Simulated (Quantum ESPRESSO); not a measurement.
Records of electronic-structure calculations.

### Ca2Si (Fm-3m): modes at Γ and the response to a field

Symmetry: Fm-3m, No. 225, cubic system. Conventional cell: a = 7.001 Å, b = 7.001 Å, c = 7.001 Å, α = 90.00°, β = 90.00°, γ = 90.00°. Nearest to Ca lie 4 Si at 3.03 Å. Nearest to Si lie 8 Ca at 3.03 Å. Farther neighbours are not listed.

```yaml
method: DFT LDA, scalar-relativistic, plane waves, GBRV ultrasoft pseudopotentials
program: Quantum ESPRESSO 7.5
settings_of_one_run: cutoff 50 Ry, 8×8×8 k-mesh, fixed occupations, response threshold 1.00e-18, field response on, q point (0, 0, 0)
notes: The field response is not converged in its k mesh. ε∞, the Born charges and what follows from them are probably not converged in the k mesh. These are harmonic frequencies at zero temperature: anharmonic shifts and linewidths and thermal expansion are left out. The structure comes from a database and need not be the phase that is stable at ambient conditions.
space_group_after_relaxation: Fm-3m
volume_per_atom: 28.6 Å³
gap_on_the_k_mesh: 0.402 eV
highest_optical_zone_centre_mode_no_lo_to_term: 228.6 cm⁻¹
lowest_optical_zone_centre_mode: 195.5 cm⁻¹
highest_mode_moved_by_the_lo_to_term_probably_not_converged_in_the_k_mesh: 283.8 cm⁻¹
mean_high_frequency_dielectric_constant_probably_not_converged_in_the_k_mesh: 15.3
largest_born_charge_in_size_third_of_the_trace_probably_not_converged_in_the_k_mesh: 3.96 e
mean_static_dielectric_constant_probably_not_converged_in_the_k_mesh: 23.5
imaginary_optical_modes_at_the_zone_centre_no_q_mesh_in_this_session: none
```

At the LDA level the optical modes of Ca2Si (Fm-3m) at the zone centre (no LO-TO term) run from 196 to 229 cm⁻¹. Along the directions run, the highest mode that the macroscopic field moves lies at 284 cm⁻¹.

Measured cost of this study's runs, whether or not they are used above (LDA, Ca2Si, 3 atoms), on shared hosts:

| program | run | k-mesh | cutoff | hardware | runs | wall time |
| --- | --- | --- | --- | --- | --- | --- |
| Quantum ESPRESSO's pw.x | SCF | 4×4×4 | 50 Ry | 4 MPI ranks of Intel Xeon Platinum 8488C (Sapphire Rapids) | 1 | 7.2 s |
| Quantum ESPRESSO's pw.x | cell relaxation | 8×8×8 | 60 Ry | 4 MPI ranks of Intel Xeon Platinum 8488C (Sapphire Rapids) | 1 | 99 s |
| Quantum ESPRESSO's pw.x | SCF | 8×8×8 | 50 Ry | 4 MPI ranks of Intel Xeon Platinum 8488C (Sapphire Rapids) | 5 | 14 to 17 s each |
| Quantum ESPRESSO's ph.x | phonons by linear response | 8×8×8 | 50 Ry | 4 MPI ranks of Intel Xeon Platinum 8488C (Sapphire Rapids) | 5 | 4.6 to 5.1 min each |
| Quantum ESPRESSO's dynmat.x | zone-centre modes, IR and Raman | 8×8×8 | 50 Ry | 1 thread of Intel Xeon Platinum 8488C (Sapphire Rapids) | 2 | 0.63 to 0.67 s each |

Each time is that of one step. Some steps read the files of earlier runs, which need not all be listed here.

[Host names and launcher messages were left out of these logs when they were recorded.]

[Logs are printed without paths, hosts, clocks, repeated set-up lines and the standing remarks that a program may print on its own settings, such as how far it seeks lower states.]

[Hosts, paths, dates, database ids (printed as entryN), source tags and the programs' standing remarks are cut or masked in the printed files.]
